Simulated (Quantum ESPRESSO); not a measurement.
# Band extrema and thermoelectric coefficients of SiO2, part 6 of 7

Wanted: the gap, valleys, effective masses and constant-relaxation-time transport of SiO2.

Quantum ESPRESSO 7.5; DFT PBEsol, scalar-relativistic, plane waves, GBRV ultrasoft pseudopotentials.

So far, gap on the ground-state mesh (eV): step 2 (a first look on a coarse mesh) 5.63; step 3 (relaxing cell and atoms, occupations fixed, SCF threshold …) 5.59. The relaxed cell has a = 5.028, c = 7.002 Å (conventional setting).

## Step 7: Curvature at the band edges

Central differences along 13 directions give the curvature at each extremum. Two step lengths are used, which the caption names.

File bands.in:

```
&control
  verbosity = 'high'
   calculation = 'bands'
   prefix = 'x'
   outdir = './tmp'
   pseudo_dir = './pseudo'
/
&system
  nbnd = 50
   ibrav = 0
   nat = 12
   ntyp = 2
   ecutwfc = 45.0
   ecutrho = 270.0
   occupations = 'fixed'
/
&electrons
  diago_full_acc = .true.
  diago_thr_init = 1.0d-9
   conv_thr = 1.0d-12
   mixing_beta = 0.7
   electron_maxstep = 100
/
ATOMIC_SPECIES
 Si     28.0850  Si.upf
 O      15.9990  O.upf
CELL_PARAMETERS angstrom
     5.028090426    0.000000000    0.000000000
     0.000000000    5.028090426    0.000000000
     0.000000000    0.000000000    7.002093355
ATOMIC_POSITIONS crystal
 Si     0.798537069   0.798537069   0.500000000
 Si     0.701462931   0.298537069   0.250000000
 Si     0.201462931   0.201462931   0.000000000
 Si     0.298537069   0.701462931   0.750000000
 O      0.260611201   0.397178757   0.821159965
 O      0.102821243   0.760611201   0.571159965
 O      0.739388799   0.602821243   0.321159965
 O      0.897178757   0.239388799   0.071159965
 O      0.760611201   0.102821243   0.428840035
 O      0.602821243   0.739388799   0.678840035
 O      0.239388799   0.897178757   0.928840035
 O      0.397178757   0.260611201   0.178840035
K_POINTS crystal
 106
   0.000000000  0.000000000  0.000000000 1
   0.006401964  0.000000000  0.000000000 1
   0.000000000  0.006401964  0.000000000 1
   0.000000000  0.000000000  0.008915342 1
   0.004526872  0.004526872  0.000000000 1
   0.004526872 -0.004526872  0.000000000 1
   0.004526872  0.000000000  0.006304099 1
   0.004526872  0.000000000 -0.006304099 1
      [... 98 more points cut here ...]
```

Started as:

```
$ OMP_NUM_THREADS=1 mpirun -n 4 pw.x -nk 4 -in bands.in > bands.out
```

What it wrote:

```text
[banner, memory and clock lines left out]
Program PWSCF v.7.5

     Atomic positions and unit cell read from directory:
     ./tmp/x.save/

     Message from routine setup:
     using ibrav=0 with symmetry is DISCOURAGED, use correct ibrav instead

     G-vector sticks info

     bravais-lattice index     =            0
     lattice parameter (alat)  =       9.5017  a.u.
     unit-cell volume          =    1194.6224 (a.u.)^3
     number of atoms/cell      =           12
     number of atomic types    =            2
     number of electrons       =        64.00
     number of Kohn-Sham states=           50
     kinetic-energy cutoff     =      45.0000  Ry
     charge density cutoff     =     270.0000  Ry
     Exchange-correlation= SLA  PW   PSX  PSC
                           (   1   4  10   8   0   0   0)

     celldm(1)=   9.501714  celldm(2)=   0.000000  celldm(3)=   0.000000
     celldm(4)=   0.000000  celldm(5)=   0.000000  celldm(6)=   0.000000

     crystal axes: (cart. coord. in units of alat)
               a(1) = (   1.000000   0.000000   0.000000 )
               a(2) = (   0.000000   1.000000   0.000000 )
               a(3) = (   0.000000   0.000000   1.392595 )

     reciprocal axes: (cart. coord. in units 2 pi/alat)
               b(1) = (  1.000000  0.000000  0.000000 )
               b(2) = (  0.000000  1.000000  0.000000 )
               b(3) = (  0.000000  0.000000  0.718084 )

     PseudoPot. # 1 for Si read from file:
     ./pseudo/Si.upf
     Pseudo is Ultrasoft + core correction, Zval =  4.0
     Using radial grid of  899 points,  6 beta functions with:
                l(1) =   0
                l(2) =   0
                l(3) =   1
                l(4) =   1
                l(5) =   2
                l(6) =   2
     Q(r) pseudized with  8 coefficients,  rinner =    0.900   0.900   0.900
                                                       0.900   0.900

     PseudoPot. # 2 for O  read from file:
     ./pseudo/O.upf
     Pseudo is Ultrasoft + core correction, Zval =  6.0
     Using radial grid of  737 points,  5 beta functions with:
                l(1) =   0
                l(2) =   0
                l(3) =   1
                l(4) =   1
                l(5) =   2
     Q(r) pseudized with  8 coefficients,  rinner =    0.900   0.900   0.900
                                                       0.900   0.900

     atomic species   valence    mass     pseudopotential
     Si                4.00    28.08500     Si( 1.00)
     O                 6.00    15.99900     O ( 1.00)

      8 Sym. Ops. (no inversion) found ( 6 have fractional translation)

   Cartesian axes

     site n.     atom                  positions (alat units)
         1        Si     tau(   1) = (   0.7985371   0.7985371   0.6962975  )
         2        Si     tau(   2) = (   0.7014629   0.2985371   0.3481487  )
         3        Si     tau(   3) = (   0.2014629   0.2014629   0.0000000  )
         4        Si     tau(   4) = (   0.2985371   0.7014629   1.0444462  )
         5        O      tau(   5) = (   0.2606112   0.3971788   1.1435432  )
         6        O      tau(   6) = (   0.1028212   0.7606112   0.7953945  )
         7        O      tau(   7) = (   0.7393888   0.6028212   0.4472457  )
         8        O      tau(   8) = (   0.8971788   0.2393888   0.0990970  )
         9        O      tau(   9) = (   0.7606112   0.1028212   0.5972005  )
        10        O      tau(  10) = (   0.6028212   0.7393888   0.9453492  )
        11        O      tau(  11) = (   0.2393888   0.8971788   1.2934979  )
        12        O      tau(  12) = (   0.3971788   0.2606112   0.2490517  )

   Crystallographic axes

     site n.     atom                  positions (cryst. coord.)
         1        Si     tau(   1) = (  0.7985371  0.7985371  0.5000000  )
         2        Si     tau(   2) = (  0.7014629  0.2985371  0.2500000  )
         3        Si     tau(   3) = (  0.2014629  0.2014629  0.0000000  )
         4        Si     tau(   4) = (  0.2985371  0.7014629  0.7500000  )
         5        O      tau(   5) = (  0.2606112  0.3971788  0.8211600  )
         6        O      tau(   6) = (  0.1028212  0.7606112  0.5711600  )
         7        O      tau(   7) = (  0.7393888  0.6028212  0.3211600  )
         8        O      tau(   8) = (  0.8971788  0.2393888  0.0711600  )
         9        O      tau(   9) = (  0.7606112  0.1028212  0.4288400  )
        10        O      tau(  10) = (  0.6028212  0.7393888  0.6788400  )
        11        O      tau(  11) = (  0.2393888  0.8971788  0.9288400  )
        12        O      tau(  12) = (  0.3971788  0.2606112  0.1788400  )

     number of k points=   106
                       cart. coord. in units 2pi/alat
        k(    1) = (   0.0000000   0.0000000   0.0000000), wk =   0.0188679
        k(    2) = (   0.0064020   0.0000000   0.0000000), wk =   0.0188679
        k(    3) = (   0.0000000   0.0064020   0.0000000), wk =   0.0188679
        k(    4) = (   0.0000000   0.0000000   0.0064020), wk =   0.0188679
        k(    5) = (   0.0045269   0.0045269   0.0000000), wk =   0.0188679
        k(    6) = (   0.0045269  -0.0045269   0.0000000), wk =   0.0188679
        [...]

                       cryst. coord.
        k(    1) = (   0.0000000   0.0000000   0.0000000), wk =   0.0188679
        k(    2) = (   0.0064020   0.0000000   0.0000000), wk =   0.0188679
        k(    3) = (   0.0000000   0.0064020   0.0000000), wk =   0.0188679
        k(    4) = (   0.0000000   0.0000000   0.0089153), wk =   0.0188679
        k(    5) = (   0.0045269   0.0045269   0.0000000), wk =   0.0188679
        k(    6) = (   0.0045269  -0.0045269   0.0000000), wk =   0.0188679
        [...]

     Dense  grid:    89561 G-vectors     FFT dimensions: (  50,  50,  72)

     Smooth grid:    48729 G-vectors     FFT dimensions: (  48,  48,  60)

     Dynamical RAM for                 wfc:       4.65 MB

     Dynamical RAM for     wfc (w. buffer):       4.65 MB

     Dynamical RAM for           str. fact:       2.73 MB

     Dynamical RAM for           local pot:       0.00 MB

     Dynamical RAM for          nlocal pot:      16.35 MB

     Dynamical RAM for                qrad:       2.64 MB

     Dynamical RAM for          rho,v,vnew:       8.22 MB

     Dynamical RAM for           G-vectors:       5.50 MB

     Dynamical RAM for          h,s,v(r/c):       0.46 MB

     Dynamical RAM for          <psi|beta>:       0.13 MB

     Dynamical RAM for                 psi:       9.29 MB

     Dynamical RAM for                hpsi:       9.29 MB

     Dynamical RAM for                spsi:       9.29 MB

     Dynamical RAM for      wfcinit/wfcrot:       9.35 MB

     Dynamical RAM for           addusdens:      67.30 MB

     Check: negative core charge=   -0.000002

     The potential is recalculated from file :
     ./tmp/x.save/charge-density

     Starting wfcs are   48 randomized atomic wfcs +    2 random wfcs

     Band Structure Calculation
     Davidson diagonalization with overlap

     Computing kpt #:     1  of    27 on this pool

     Computing kpt #:     2  of    27 on this pool

     Computing kpt #:     3  of    27 on this pool

     Computing kpt #:     4  of    27 on this pool

     Computing kpt #:     5  of    27 on this pool

     Computing kpt #:     6  of    27 on this pool

     Computing kpt #:     7  of    27 on this pool

     Computing kpt #:     8  of    27 on this pool

     Computing kpt #:     9  of    27 on this pool

     Computing kpt #:    10  of    27 on this pool

     Computing kpt #:    11  of    27 on this pool

     Computing kpt #:    12  of    27 on this pool

     Computing kpt #:    13  of    27 on this pool

     Computing kpt #:    14  of    27 on this pool

     Computing kpt #:    15  of    27 on this pool

     Computing kpt #:    16  of    27 on this pool

[...]
Computing kpt #:    20  of    27 on this pool

     Computing kpt #:    21  of    27 on this pool

     Computing kpt #:    22  of    27 on this pool

     Computing kpt #:    23  of    27 on this pool

     Computing kpt #:    24  of    27 on this pool

     Computing kpt #:    25  of    27 on this pool

     Computing kpt #:    26  of    27 on this pool

     Computing kpt #:    27  of    27 on this pool

     ethr =  1.00E-09,  avg # of iterations = 38.5

     End of band structure calculation

          k = 0.0000 0.0000 0.0000 (  6081 PWs)   bands (ev):

   -18.2142 -17.3200 -17.3200 -16.1557 -16.1184 -16.1160 -16.1022 -16.1022
    -8.4500  -6.3279  -6.3279  -4.7047  -4.6058  -4.6058  -4.1176  -3.9626
    -1.8616  -1.8505  -1.8505  -1.2962  -1.2177  -0.9435  -0.7411  -0.6897
    -0.6897  -0.2275  -0.2275  -0.1555   0.3907   0.7816   0.7816   1.0715
     6.6570   9.7411   9.7411  10.0716  10.0716  10.5062  10.7980  11.9641
    11.9931  11.9931  12.1872  12.3058  12.6050  13.1290  13.1290  13.5437
    13.5437  13.8815

          k = 0.0064 0.0000 0.0000 (  6073 PWs)   bands (ev):

   -18.2141 -17.3201 -17.3199 -16.1557 -16.1184 -16.1160 -16.1024 -16.1022
    -8.4498  -6.3281  -6.3277  -4.7046  -4.6059  -4.6057  -4.1177  -3.9626
    -1.8649  -1.8504  -1.8475  -1.2960  -1.2177  -0.9434  -0.7412  -0.6900
    -0.6896  -0.2281  -0.2273  -0.1550   0.3905   0.7815   0.7816   1.0713
     6.6575   9.7412   9.7413  10.0714  10.0716  10.5065  10.7981  11.9479
    11.9930  12.0080  12.1875  12.3056  12.6060  13.1282  13.1292  13.5425
    13.5444  13.8824

          k = 0.0000 0.0064 0.0000 (  6073 PWs)   bands (ev):

   -18.2141 -17.3201 -17.3199 -16.1557 -16.1184 -16.1160 -16.1024 -16.1022
    -8.4498  -6.3281  -6.3277  -4.7046  -4.6059  -4.6057  -4.1177  -3.9626
    -1.8649  -1.8504  -1.8475  -1.2960  -1.2177  -0.9434  -0.7412  -0.6900
    -0.6896  -0.2281  -0.2273  -0.1550   0.3905   0.7815   0.7816   1.0713
[...]
13.5444  13.8824

          k = 0.0000 0.0000 0.0064 (  6073 PWs)   bands (ev):

[...]
6.6575   9.7291   9.7531  10.0479  10.0952  10.5063  10.7977  11.9646
    11.9869  11.9992  12.1858  12.3055  12.6057  13.1195  13.1386  13.5353
    13.5528  13.8821

     [... levels at further points cut ...]
          k = 0.0139-0.0139-0.0139 (  6081 PWs)   bands (ev):

   -18.2130 -17.3499 -17.2898 -16.1564 -16.1187 -16.1161 -16.1034 -16.1024
    -8.4468  -6.3866  -6.2695  -4.7043  -4.6090  -4.6022  -4.1185  -3.9635
    -1.8769  -1.8513  -1.8338  -1.2941  -1.2174  -0.9426  -0.7428  -0.6928
    -0.6902  -0.2616  -0.1983  -0.1486   0.3897   0.7742   0.7858   1.0696
     6.6634   9.7162   9.7687  10.0202  10.1219  10.5096  10.7978  11.8958
    11.9799  12.0624  12.1838  12.3023  12.6173  13.1058  13.1470  13.5246
    13.5614  13.8929

     XML data file, pseudopotentials, collected wavefunctions
```

Wall time 2.6 min (4 MPI ranks of Arm Neoverse V1, shared host); peak memory 0.13 GiB.

Numbers from this step:

- gap: 5.585 eV
- least direct gap at the extrema: 5.585 eV

Principal masses from central differences at 0.008 and 0.03 1/Å; none where several bands meet, where no mass tensor could be fitted or where the gap at the point is too small for a parabola; 0.04 and 0.08 1/Å away from Γ, extrapolated to zero step, since the plane-wave count jumps with k. Band extrema:

| band | point | k1 | k2 | k3 | valleys in the zone | degeneracy | E - E_VBM (eV) | direct gap there (eV) | m1 (m_e) | m2 (m_e) | m3 (m_e) | DOS mass of one valley (m_e) | conductivity mass (m_e) | non-parabolicity (1/eV) |
| --- | --- | --- | --- | --- | --- | --- | --- | --- | --- | --- | --- | --- | --- | --- |
| conduction | Γ | 0 | 0 | 0 | 1 | 1 | 5.585 | 5.585 | 0.537 | 0.539 | 0.539 | 0.538 | 0.538 | - |
| valence | Γ | 0 | 0 | 0 | 1 | 1 | 0 | 5.585 | 1.65 | 1.92 | 1.92 | 1.82 | 1.82 | - |

Cartesian directions of the cell. Directional masses, by row:

| band | point | branch from the edge | offset from the edge (eV) | m along 100 (m_e) | m along 010 (m_e) | m along 001 (m_e) | m along 110 (m_e) | m along 101 (m_e) | m along 011 (m_e) | m along 111 (m_e) |
| --- | --- | --- | --- | --- | --- | --- | --- | --- | --- | --- |
| conduction | Γ | 1 | 0 | 0.539 | 0.539 | 0.537 | 0.539 | 0.538 | 0.538 | 0.538 |
| valence | Γ | 1 | 0 | 1.92 | 1.92 | 1.65 | 1.91 | 1.78 | 1.78 | 1.82 |

Band alignment, in eV, zero at the valence-band maximum:

|  | energy (eV) |
| --- | --- |
| conduction Γ | 5.59 |
| valence Γ | 0.00 |

The refined gap is 5.585 eV, within a few meV of the value on the ground-state mesh.

(Continued in part 7 of 7.)

[Launcher and loader lines and one remark on files are left out of these logs.]

[Logs are printed without paths, hosts, clocks, repeated set-up lines and the standing remarks that a program may print on its own settings, such as how far it seeks lower states.]

[Hosts, paths, dates, database ids (printed as entryN), source tags and the programs' standing remarks are cut or masked in the printed files.]
